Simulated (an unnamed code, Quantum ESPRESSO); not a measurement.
# BAs: heat capacity C_V against temperature, fitted and tested on a withheld row

System: BAs, 1 B and 1 As in the cell, space group F-43m. Cell as run: a = 3.345, b = 3.345, c = 3.345 Å, angles 60.0, 60.0, 60.0°, 2 atoms.

Method: DFT LDA, scalar-relativistic, plane waves, PseudoDojo norm-conserving pseudopotentials (Quantum ESPRESSO 7.5). Settings shared by all rows: cutoff 80 Ry, 8×8×8 k-mesh, fixed occupations, 4×4×4 q-mesh, acoustic sum rule “simple”, DOS mesh 16×16×16. These are harmonic frequencies at zero temperature: anharmonic shifts and linewidths and thermal expansion are left out. The unnamed code's log warns that force constants on this k mesh are to be taken as unconverged, an error that the frequencies of both programs share. The cutoff lies under the value recommended for these files.

Harmonic thermodynamic functions per atom, summed over the density of states scaled to three modes an atom; melting is ignored.

The table, with one value held back:

```tsv
temperature (K)	heat capacity C_V (J/mol-atom/K)
0	0.00
50	1.70
100	6.38
200	12.61
300	16.96
400	19.64
500	21.25
600	22.25
700	22.90
800	23.35
900	?
1000	23.90
```

Choose a law, fit it, and give the withheld heat capacity C_V (temperature = 900 K).

**Law.** At high temperature the harmonic heat capacity approaches 3R as C_V = 3R (1 − Θ²/20T²), a straight line in 1/T², with Θ the second-moment Debye temperature. Only rows above 0.85 × 3R are used. In symbols, C_V = c0 + c1 (10⁴/T²), with heat capacity C_V in J/mol-atom/K.

**Fit.** Least squares on 5 rows: the means are 0.0227622 for 10⁴/T² and 22.73 for the value; the sums about the means are Sxx = 5.4166e-4 and Sxy = -0.0476766. So c1 = Sxy/Sxx = -88.0201 and c0 = 22.73 − c1 × 0.0227622 = 24.7335.

```tsv
temperature (K)	10⁴/T²	computed	fit	computed − fit
500	0.04	21.25	21.213	0.037
600	0.027778	22.25	22.288	-0.038
700	0.020408	22.90	22.937	-0.037
800	0.015625	23.35	23.358	-0.008
1000	0.01	23.90	23.853	0.047
```

The intercept, 24.73, stands against 3R = 24.94 J/(mol K). From the slope, Θ = √(−20 × 10⁴ c1 / c0) = 844 K. The 1/T⁴ term that the line leaves out flattens the slope, so this Θ is somewhat low.

**Prediction.** At temperature = 900 K, 10⁴/T² = 0.012346, so the law predicts 23.647 J/mol-atom/K. The computed value is 23.66 J/mol-atom/K, 0.013 above the prediction (0.1 % of it). The row lies between fitted rows, so this is an interpolation. The miss is smaller than the rms residual of the fit, 0.036.

Wall times in the study that this comes from, which may hold more runs than are used here (LDA, BAs, 2 atoms, k-mesh 8×8×8, cutoff 80 Ry), on shared hosts:

| program | run | q-mesh | hardware | wall time |
| --- | --- | --- | --- | --- |
| Quantum ESPRESSO's pw.x | SCF | – | 4 MPI ranks of Arm Neoverse V1 | 4.7 s |
| Quantum ESPRESSO's ph.x | phonons by linear response | 4×4×4 | 4 MPI ranks of Arm Neoverse V1 | 44 min |
| Quantum ESPRESSO's matdyn.x | phonon density of states | 4×4×4 | 1 thread of Arm Neoverse V1 | 7.1 s |

Each time is that of one step. Some steps read the files of earlier runs, which need not all be listed here.

[Host names and launcher messages were left out of these logs when they were recorded.]

[Logs are printed without paths, hosts, clocks, repeated set-up lines and the standing remarks that a program may print on its own settings, such as how far it seeks lower states.]

[Hosts, paths, dates, database ids (printed as entryN), source tags and the programs' standing remarks are cut or masked in the printed files.]
